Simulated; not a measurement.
# Angle-resolved view of four-layer PtSeS, part 2 of 2

Wanted: the bands by layer, the work function or ionisation potential, and valence spectra of four-layer PtSeS. Spin–orbit coupling is left out of the bands unless a step names it.

DFT, PBEsol, plane-wave PAW, default files, scalar-relativistic (the session's first sound run).

So far: The starting structure; Bands by layer.

## Step 2: Bands by layer (continued)

This run's widths, added to any smearing of the DOS itself: Gaussian 0.6 eV, Lorentzian 0.1 eV. Intensity against binding energy, zero at the Fermi level; values in % of the maximum within 13 eV:

```csv
binding energy (eV),21.2 eV,40.8 eV,250 eV,1486.7 eV,9251.7 eV
-1,0.661,0.377,0.693,0.438,0.398
0,7.34,2.42,8.79,4.00,3.53
1,47.4,19.7,60.9,20.4,15.3
2,83.5,42.6,86.7,50.9,43.9
3,92.3,86.9,63.6,80.0,74.5
4,79.0,75.6,46.7,80.9,79.7
5,83.9,65.4,66.0,80.4,80.4
6,92.0,78.5,79.0,73.7,69.0
7,81.3,40.3,68.1,62.1,60.3
8,18.6,5.97,17.8,13.3,14.2
9,1.05,0.592,1.09,0.883,0.922
10,0.460,0.333,0.686,0.486,0.543
11,0.285,0.278,0.852,0.463,0.578
12,-,0.570,3.04,1.12,1.51
13,-,19.0,105,31.5,38.1
14,-,10.8,98.7,51.2,91.4
15,-,2.72,37.9,18.6,37.2
16,-,0.519,9.25,4.73,10.1
17,-,0.0972,0.648,0.339,0.604
18,-,0.0650,0.305,0.164,0.260
```

Maxima picked by a test of local sharpness, so broad peaks and shoulders can be missing; peaks within 0.45 eV of a curve's cut are left out. Valence peaks, by row:

```csv
photon energy (eV),binding energy (eV),height (% of the maximum within 13 eV),main shell,its share (%)
21.2,6.25,98.56,Pt 5d,48.85
21.2,4.6,100,Pt 5d,59.74
21.2,3.25,97.83,Pt 5d,62.8
21.2,2.05,83.88,Se 4p,38.07
40.8,13.1,20.1,S 3s,50.47
40.8,6.15,81.98,Pt 5d,95.85
40.8,4.45,95.14,Pt 5d,96.82
40.8,3.25,100,Pt 5d,97.72
250,13.2,115.4,S 3s,82.29
250,6.15,82.06,S 3p,66.84
250,4.65,71.92,S 3p,61.02
250,1.9,87.79,S 3p,72.18
1487,13.85,52.62,Se 4s,42.39
1487,6.3,79.91,Pt 5d,81.15
1487,4.6,95.41,Pt 5d,86.36
1487,3.5,100,Pt 5d,88.79
9252,13.95,91.88,Se 4s,64.5
9252,6.35,75.42,Pt 5d,84.53
9252,4.65,92.28,Pt 5d,88.13
9252,3.55,100,Pt 5d,89.28
```

The planar mean, electrostatic potential oscillates, so the rows of the table below give means over windows of 2 Å about each position, cut where the curve ends. Its maxima inside the range that stand out by 2 % of the span (Å: eV): 12.3: 1.07, 16.9: 1.35, 21.4: 1.37, 31.8: 5.52. Its minima: 10.1: -14.7, 14.7: -14.7, 19.3: -14.6, 23.8: -14.2.

From the Fermi level. The planar mean, electrostatic potential by z; means over each step:

z (Å), planar mean, electrostatic potential (eV) and a bar from the least value:
```
        0        4.7 #############################
        2        4.4 ############################
        4        4.3 ############################
        6        4.3 ############################
        8       -0.4 ###################
       10      -11.2 
       12       -3.1 ###############
       14       -9.4 ###
       16       -5.5 ##########
       18       -5.5 ##########
       20       -9.8 ###
       22       -2.3 ################
       24      -10.9 #
       26        1.4 #######################
       28        5.5 ##############################
       30        5.5 ##############################
       32        5.4 ##############################
```

The intensity has structure finer than the step of the table below, so its rows give means over 1 eV, whole bins alone (the curve runs from -18.1 to 1.43 eV). Peaks (eV: height): S K-beta -6.7: 94.4, -2.1: 99.9; S K-beta, E along x -6.6: 109, -2.1: 89.3; S K-beta, E along y -6.6: 109, -2.1: 89.3; S K-beta, E along z -4.9: 79.0, -2.0: 122; S L2,3 -13.7: 99.9.

Shapes are the site's partial DOS without matrix elements, which overweights lines from ligand s bands. The intensity by emission energy less the core level's binding energy, zero at the Fermi level; means over each step; 7 of 11 lines; values in % of the unpolarised maximum:

| emission energy less the core level's binding energy (eV) | S K-beta | S K-beta, E along x | S K-beta, E along y | S K-beta, E along z | S L2,3 | Pt L-beta5 | Se K-beta valence |
| --- | --- | --- | --- | --- | --- | --- | --- |
| -17 | 0.630 | 0.574 | 0.574 | 0.742 | 0.695 | 7.93 | 3.26 |
| -16 | 1.46 | 1.20 | 1.20 | 2.00 | 8.99 | 9.87 | 4.68 |
| -15 | 3.45 | 2.69 | 2.69 | 4.97 | 30.6 | 12.2 | 6.63 |
| -14 | 4.31 | 3.17 | 3.17 | 6.61 | 83.4 | 14.7 | 7.98 |
| -13 | 2.84 | 1.86 | 1.86 | 4.81 | 62.2 | 17.0 | 8.04 |
| -12 | 1.78 | 1.61 | 1.61 | 2.13 | 4.74 | 19.8 | 8.57 |
| -11 | 2.15 | 2.21 | 2.21 | 2.03 | 0.282 | 24.3 | 11.1 |
| -10 | 3.55 | 3.77 | 3.77 | 3.12 | 0.141 | 31.6 | 16.9 |
| -9 | 9.44 | 10.3 | 10.3 | 7.74 | 0.144 | 42.8 | 30.1 |
| -8 | 42.2 | 45.9 | 45.9 | 34.7 | 1.20 | 58.3 | 56.1 |
| -7 | 87.7 | 98.1 | 98.1 | 66.9 | 2.90 | 75.4 | 83.4 |
| -6 | 83.1 | 92.1 | 92.1 | 65.1 | 5.48 | 89.9 | 92.9 |
| -5 | 71.1 | 68.7 | 68.7 | 75.8 | 7.30 | 98.3 | 92.0 |
| -4 | 63.7 | 64.7 | 64.7 | 61.6 | 4.76 | 98.5 | 92.5 |
| -3 | 78.1 | 76.1 | 76.1 | 82.3 | 3.97 | 89.2 | 98.4 |
| -2 | 96.4 | 85.7 | 85.7 | 118 | 2.96 | 73.2 | 94.4 |
| -1 | 62.6 | 49.1 | 49.1 | 89.4 | 1.55 | 55.6 | 69.4 |
| 0 | 20.4 | 14.8 | 14.8 | 30.9 | 0.675 | 40.5 | 40.1 |

The spectra weight each projected shell by its atomic cross section (Dirac–Hartree–Slater) and angular factor, for linear light with the analyser at 0° from the polarisation. Broadening, on top of any smearing of the DOS itself: a Gaussian of 0.6 eV and a Lorentzian of 0.1 eV plus 0 times the binding energy (full widths), Fermi edge at 20 K. Each atom is damped by exp[−depth/(λ cos θ)], θ = 30° from the normal, λ from the universal curve. Curves are cut 10 eV under the photon energy, above any shell that the free atom's threshold puts out of reach, or at the lower edge of the window: 11.2 eV at 21.2 eV, 18.1 eV at 40.8 eV, 18.1 eV at 250 eV, 18.1 eV at 1486.7 eV and 18.1 eV at 9251.7 eV. A star in tables and legends marks shells that hold the states left over by the projection (1.1 % of the filled ones), a stand-in for orbitals that the files don't project on. Dipole terms alone, which is rough above 3 keV; no background, satellites or final-state effects.

Share of each shell in the spectrum's area (%), by photon energy:

| shell | 21.2 eV | 40.8 eV | 250 eV | 1486.7 eV | 9251.7 eV |
| --- | --- | --- | --- | --- | --- |
| S 3s | 0.0 | 3.4 | 24.3 | 8.8 | 8.6 |
| S 3p | 23.1 | 1.9 | 44.7 | 3.8 | 0.5 |
| Pt 6s | 0.1 | 0.0 | 0.9 | 0.9 | 3.6 |
| Pt 5d | 45.7 | 91.9 | 3.7 | 67.3 | 61.8 |
| Se 4s | 0.0 | 0.6 | 11.8 | 8.5 | 19.4 |
| Se 4p | 31.0 | 2.2 | 14.6 | 10.6 | 5.8 |

Regions along c: top from 21.5 to 29.0 Å, middle from 13.4 to 20.4 Å, bottom from 4.8 to 12.3 Å.

States with weight above 0.08 nearest the zero at Γ of the zone, within the window kept, -8.0 to 4.6 eV (levels that the program groups as degenerate share a row):

```csv
E (eV),"weight, total","weight, top","weight, middle","weight, bottom"
-1.80,2.00,0.17,0.76,0.78
-1.71,1.00,0.91,0.06,0.01
-1.53,2.00,0.18,0.88,0.67
-1.33,1.00,0.14,0.52,0.23
-1.13,2.00,1.61,0.30,0.01
-0.53,1.00,0.26,0.26,0.27
0.25,1.00,0.23,0.53,0.09
1.08,2.00,0.07,1.02,0.57
1.55,2.00,0.33,0.70,0.78
2.04,2.00,0.48,0.68,0.63
```

The largest force component on a free atom is 0.183 eV/Å, so the geometry isn't quite at rest for these settings. At the Fermi level the DOS is 3.44 states/eV a cell, and on the broadened curves Pt 5d holds 33 % of the total there.

## Step 3: With LDA

This step: DFT, LDA, plane-wave PAW, default files, scalar-relativistic.

The run is repeated with LDA on the same cell, to see how much the levels hang on the functional.

input.yaml reads:

```yaml
crystal:
  lattice:
    - [3.628034766, 0.0, 0.0]
    - [-1.814017383, 3.1419702732, 0.0]
    - [0.0, 0.0, 33.8218928306]
  atoms:
    - { symbol: S, position: [0.6666666667, 0.3333333333, 0.7400844079] }
    - { symbol: Pt, position: [0.3333333333, 0.6666666667, 0.7047812482] }
    - { symbol: Se, position: [0.0, 0.0, 0.6666512389] }
    - { symbol: S, position: [0.6666666667, 0.3333333333, 0.60469321] }
    - { symbol: Pt, position: [0.3333333333, 0.6666666667, 0.570085807] }
    - { symbol: Se, position: [0.0, 0.0, 0.5314846425] }
    - { symbol: S, position: [0.6666666667, 0.3333333333, 0.4685266989] }
    - { symbol: Pt, position: [0.3333333333, 0.6666666667, 0.4340011807] }
    - { symbol: Se, position: [0.0, 0.0, 0.3953796971] }
    - { symbol: S, position: [0.6666666667, 0.3333333333, 0.3335030273] }
    - { symbol: Pt, position: [0.3333333333, 0.6666666667, 0.2991417692] }
    - { symbol: Se, position: [0.0, 0.0, 0.2594346084] }
kpoints:
  mp_grid: { grid: [12, 12, 1] }
scf:
  occupations: { method: fermi_dirac, width: 0.02 }
  n_extra_bands: 13
hamiltonian:
  xc: lda
  pseudopotentials: { kind: paw }
output:
  forces: true
  write_potential: true
  volumetric_format: []
  eigenstates:
    kpoints:
      - [0.33333333, 0.33333333, 0.0]
      - [0.3125, 0.3125, 0.0]
      - [0.29166667, 0.29166667, 0.0]
      - [0.27083333, 0.27083333, 0.0]
      - [0.25, 0.25, 0.0]
      - [0.22916667, 0.22916667, 0.0]
      # [... 30 more points ...]
      - [0.375, 0.25, 0.0]
      - [0.35416667, 0.29166667, 0.0]
    e_range: [-8.0, 6.0]
    unfold:
      supercell_matrix: [[1, 0, 0], [0, 1, 0], [0, 0, 1]]
      layers:
        axis: 3
        edges: [0.141168, 0.364441, 0.395347, 0.604172, 0.635672, 0.85835]
efield:
  axis: 3
  dipole_correction: true
```

Started as:

```
$ dft run input.yaml --threads 8 --pin off --max-ram 20480MiB --backend cpu --events-out ev --progress --plain --runs-dir out
```

Numbers of over 12 decimals in the logs are rounded to 6 here.

What it wrote:

```text
[...]
Crystal: 12 atoms, lattice volume = 385.542 Å³
Basis set: ecut = 420 eV, 7445 PW (Γ)
Bands: 93, of which v1, the nominal top of the filled ones, is band 80 counted from 1 (79 counted from 0)
Symmetry: 6 space group operations
[...]
k-points: 19 of 144 (time reversal used)
[...]
SCF iter   1: F=—  HF=-73995.887168 eV  |F-HF|=—  |Δ(HF+E_count)|=         —  Δρ=4.92e-3  dr2=3.68e-1  ethr=1.77e-3  p=-0.081 e·Å  D=-3.80e-2 V/Å  ΔV_dip=1.29 eV  dr2_dipole=2.12e-1  V_vac-E_F(+/−)=5.87/4.58 eV  ⟨swp⟩=7.9  Hψ=7127  notcnv=0  defer=12
[...]
SCF iter  10: F=-73995.873037 eV  HF=-73995.873036 eV  |F-HF|=5.03e-8  |Δ(HF+E_count)|=   5.42e-7  Δρ=3.41e-6  dr2=8.92e-8  ethr=6.25e-11  p=-0.074 e·Å  D=-3.48e-2 V/Å  ΔV_dip=1.18 eV  dr2_dipole=9.49e-9  V_vac-E_F(+/−)=5.72/4.54 eV  ⟨swp⟩=18.2  Hψ=15521  notcnv=0
SCF 1 converged in 10 iterations: F = -73995.873037 eV  dr2 = 8.92e-8
[...]
NSCF: frozen V_eff on 38 k-points
[...]
SCF converged after 10 iterations
Free energy (F): -73995.873037 eV
[...]
Internal energy: -73995.868882 eV  (E = F + TS)
E sigma→0 (E₀):  -73995.870959 eV
Entropy (-TS):   -0.004155 eV (-0.346 meV/atom)
Fermi energy:    5.254850 eV
Dipole field:    D = -0.034742 V/Å  (p = -0.074023 e·Å, saw-weighted, corrected)
Work function:   Φ+ = 5.7177 eV   Φ− = 4.5427 eV
[...]
--- Forces (eV/Å), atoms counted from 1 ---
  atom   1  S     -0.00000000    -0.00000000    -0.16532587
  atom   2  Pt     0.00000000    -0.00000000     0.08877496
  atom   3  Se     0.00000000    -0.00000000     0.21805648
  atom   4  S     -0.00000000     0.00000000    -0.10060140
  atom   5  Pt     0.00000000    -0.00000000    -0.03291152
  atom   6  Se     0.00000000     0.00000000     0.08133302
  atom   7  S     -0.00000000     0.00000000    -0.01509853
  atom   8  Pt     0.00000000    -0.00000000    -0.03086429
  atom   9  Se     0.00000000    -0.00000000     0.09205444
  atom  10  S     -0.00000000     0.00000000    -0.15407964
  atom  11  Pt    -0.00000000     0.00000000    -0.19671485
  atom  12  Se     0.00000000    -0.00000000     0.21561758
  max |Σ_I F_I| component: 2.40e-4 eV/Å
--- Band table (eV; the first three rows and the last of 19) ---
  k-point 0: bands = [... 76 lower, 4.1395, 4.1395, 4.7247, 5.5019, 6.3423, 6.3423, 6.8070, 6.8070, ... 9 higher]
  k-point 1: bands = [... 76 lower, 4.2079, 4.5613, 4.9614, 5.2873, 6.1836, 6.1907, 6.5108, 6.6916, ... 9 higher]
  k-point 2: bands = [... 76 lower, 4.1641, 4.3423, 4.7245, 5.1451, 5.8601, 5.9197, 6.2317, 6.4399, ... 9 higher]
  k-point 18: bands = [... 76 lower, 3.0535, 3.2083, 3.3238, 3.7551, 5.0891, 5.5642, 5.8201, 6.1498, ... 9 higher]
```

It took 41 s on 8 threads of Arm Neoverse V2, shared host; peak memory 2.2 GiB.

Numbers from this step:

```yaml
free_energy: -73995.8730 eV
energy_at_zero_smearing: -73995.8710 eV
smearing_term_ts: 0.004155 eV
fermi_energy: 5.255 eV
work_function_upper_face: 5.718 eV
work_function_lower_face: 4.540 eV
```

A(k,E), total over k along the path and E. Zero: Fermi level.

Ten even steps from '0' (0.1 eV⁻¹) to '9' (12.3 eV⁻¹), each cell a mean:
```
111112443221112212223222333111
011110001111111222222222211110
000000000012222100000111000000
000000000001110000000000000000
000000000001221000000111000000
122222211233332222232222232211
222232244433333432222233223222
222333222322122342222333332222
222122211101111011121100012222
100000011331111211100000000001
000112234323233333111100000000
122222334444654345531111123221
543345555434444456654211222345
455443211244444311236544334554
234665433410111333334699876422
454222211123432213335679976554
743333345787667755555432344557
567654454200000133333222345455
112444543211111223322233334311
444445444433333444665444543443
754455555678887655444322223457
344432233322112232222211112443
```
Columns: k along the path (Å⁻¹) from 0 to 2.73; rows upwards: E (eV) from -7.7 to 5.21.

Peaks of A(k,E) at the labelled points: for each region the eleven nearest the zero at most, each over 6 % of that point's highest, and the highest may be left out; weight and spread sum the levels within three half widths or 0.3 eV, so near peaks share levels. Peaks of the spectral function, the first 40 of 132 rows:

```csv
point,weight on,E (eV),A (1/eV),weight near the peak,rms spread of levels (eV)
K,total,-2.2,8.535,5,0.196
K,total,-2.04,8.46,4,0.153
K,total,-1.94,7.957,3,0.111
K,total,-1.5,6.681,1,0
K,total,-0.16,6.474,1,0
K,total,0.3,6.562,2,0.128
K,total,0.56,6.797,2,0.128
K,total,0.9,6.661,1,0
K,total,1.34,6.725,1,0
K,total,1.66,6.784,1,0
K,total,1.98,6.521,1,0
K,top,-2.34,1.064,0.968,0.21
K,top,-2.2,1.821,1.144,0.184
K,top,-1.94,3.815,0.945,0.112
K,top,-1.5,5.386,0.832,0
K,top,0.3,1.179,0.35,0.128
K,top,0.56,1.204,0.35,0.128
K,top,0.9,2.574,0.395,0
K,top,1.34,2.231,0.333,0
K,top,1.66,2.098,0.308,0
K,top,1.98,2.53,0.395,0
K,top,2.34,1.21,0.182,0
K,middle,-2.2,3.187,2.316,0.196
K,middle,-2.04,4.819,1.789,0.149
K,middle,-1.94,3.068,1.307,0.097
K,middle,-1.5,0.942,0.126,0
K,middle,-0.16,1.559,0.234,0
K,middle,0.3,3.605,1.128,0.128
K,middle,0.56,3.812,1.128,0.128
K,middle,0.9,1.668,0.238,0
K,middle,1.34,2.575,0.385,0
K,middle,1.66,1.956,0.278,0
K,middle,1.98,3.08,0.476,0
K,bottom,-2.48,3.137,1.851,0.185
K,bottom,-2.34,2.977,1.662,0.175
K,bottom,-2.2,2.904,1.269,0.157
K,bottom,-2.06,1.356,0.93,0.122
K,bottom,-0.16,4.344,0.685,0
K,bottom,0.3,1.261,0.406,0.127
K,bottom,0.56,1.522,0.406,0.127
```

The planar mean, electrostatic potential oscillates, so the rows of the table below give means over windows of 2 Å about each position, cut where the curve ends. Its maxima inside the range that stand out by 2 % of the span (Å: eV): 12.3: 1.22, 16.9: 1.51, 21.4: 1.52, 31.8: 5.72. Its minima: 10.1: -14.6, 14.7: -14.6, 19.3: -14.5, 23.8: -14.1.

From the Fermi level. The planar mean, electrostatic potential by z; means over each step:

| z (Å) | planar mean, electrostatic potential (eV) |
| --- | --- |
| 0 | 4.95 |
| 2 | 4.58 |
| 4 | 4.54 |
| 6 | 4.50 |
| 8 | -0.243 |
| 10 | -11.0 |
| 12 | -2.95 |
| 14 | -9.28 |
| 16 | -5.42 |
| 18 | -5.38 |
| 20 | -9.65 |
| 22 | -2.19 |
| 24 | -10.7 |
| 26 | 1.60 |
| 28 | 5.70 |
| 30 | 5.72 |
| 32 | 5.65 |

Side by side:

| quantity | this run | base run | difference |
| --- | --- | --- | --- |
| work function, upper face (eV) | 5.7185 | 5.518 | 0.200 |
| work function, lower face (eV) | 4.5403 | 4.3127 | 0.228 |

One result that differs is the work function, lower face, 4.54 eV against 4.31 eV.

## Step 4: Outcome

| Item | Value |
| --- | --- |
| work function | 5.52 eV (other face 4.31 eV) |

The Fermi level of four-layer PtSeS lies 5.52 eV (other face 4.31 eV) below the vacuum. At 21.2 eV the valence spectrum has its highest listed peaks within 10.8 eV at 2.0 eV (mixed, Se 4p leading), 3.2 eV (Pt 5d), 4.6 eV (Pt 5d) and 6.2 eV (mixed, Pt 5d leading). At 1486.7 eV the valence spectrum has its highest listed peaks within 13 eV at 3.5 eV (Pt 5d), 4.6 eV (Pt 5d) and 6.3 eV (Pt 5d). The shell named is the one with most of the intensity, cross sections included, not always the one with most states there. In the main run, from 1486.7 eV towards hard X-rays the Se 4s share grows by 11 points, as its cross section falls more slowly with photon energy than those of the shells it gains on. With LDA, the work function moves from 5.52 to 5.72 eV. The run has no spin polarisation and ends without a clear gap; magnetic or distorted states weren't searched for. The structure comes from a computed Materials Project entry, not from a measurement. The in-plane lattice is the parent's, not this functional's own. Spin–orbit coupling is left out, which matters for the heavy atoms here.

[Logs are printed without paths, hosts, clocks, repeated set-up lines and the standing remarks that a program may print on its own settings, such as how far it seeks lower states.]

[Hosts, paths, dates, database ids (printed as entryN), source tags and the programs' standing remarks are cut or masked in the printed files.]

[Maps of the electrostatic potential energy from the program leave out the sawtooth potential of an applied field or a dipole correction, so their vacuum need not be flat; work functions include it.]
